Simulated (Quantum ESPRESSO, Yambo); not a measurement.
Related calculations, starting from LiF (Griceite).

```xyz
2
Lattice="0.0000 2.0140 2.0140 2.0140 0.0000 2.0140 2.0140 2.0140 0.0000" Properties=species:S:1:pos:R:3 pbc="T T T"
Li    0.0000    0.0000    0.0000
F     2.0140    2.0140    2.0140
```

The cell and positions come from the Crystallography Open Database and are kept as given unless a step says otherwise.

G0W0 on PBE (4×4×4 mesh, Godby-Needs plasmon pole) with the screening cutoff raised and the other setting held. Program: Yambo 5.3.0.

```
                            run  1000 × cutoff^(−3/2) (eV^(−3/2))  G0W0 gap (eV)
53 bands, screening to 442.2 eV                            0.1075         13.238
53 bands, screening to 353.7 eV                            0.1503         13.239
53 bands, screening to 285.7 eV                            0.2071         13.238
 53 bands, screening to 88.4 eV                             1.203         13.144
```

Question: Fit the values against 1000 × cutoff^(−3/2) by a straight line and predict the withheld run, 53 bands, screening to 142.9 eV (1000 × cutoff^(−3/2) = 0.5854). How good is the prediction?

Least squares: the means are x = 0.417 and y = 13.215 eV; Σ(x − x̄)(y − ȳ) = -0.07412 and Σ(x − x̄)² = 0.829, so the slope is -0.08941.

G0W0: 13.252 −0.0894 x eV, with an r.m.s. residual of 0.003 eV. It predicts 13.200 eV; the run gave 13.171 eV, a miss of −0.029 eV, 30 % of the range of the series. The form is too simple for this series: the cheapest rung is not yet where the law holds.

With all rows in place the slope between neighbours lies between -0.1755 and +0.03248, so the series is no line and its intercept is not to be trusted.

Bands and cutoff are coupled, so one setting never gives the basis limit.

Limits: not at the basis limit; coarse k mesh.

Measured cost of this study's runs, whether or not they are used above (PBE, LiF, 2 atoms, cutoff 72 Ry), all on 8 MPI ranks of Arm Neoverse V1, shared host:

| program | run | k-mesh | bands | wall time |
| --- | --- | --- | --- | --- |
| Quantum ESPRESSO's pw.x | SCF | 8×8×8 | – | 2.1 s |
| Quantum ESPRESSO's pw.x | states at fixed density | 4×4×4 | 197 | 5.6 s |

Each time is that of one step. Some steps read the files of earlier runs, which need not all be listed here.

[Paths, hosts, dates, memory and timing lines, banners, echoed tables and standing remarks are left out of the program output.]

[Logs are printed without paths, hosts, clocks, repeated set-up lines and the standing remarks that a program may print on its own settings, such as how far it seeks lower states.]

[Runs of the session that timed out or met a known fault of the program may be left out.]

[Hosts, paths, dates, database ids (printed as entryN), source tags and the programs' standing remarks are cut or masked in the printed files.]

[This study's Quantum ESPRESSO runs used version 7.5.]
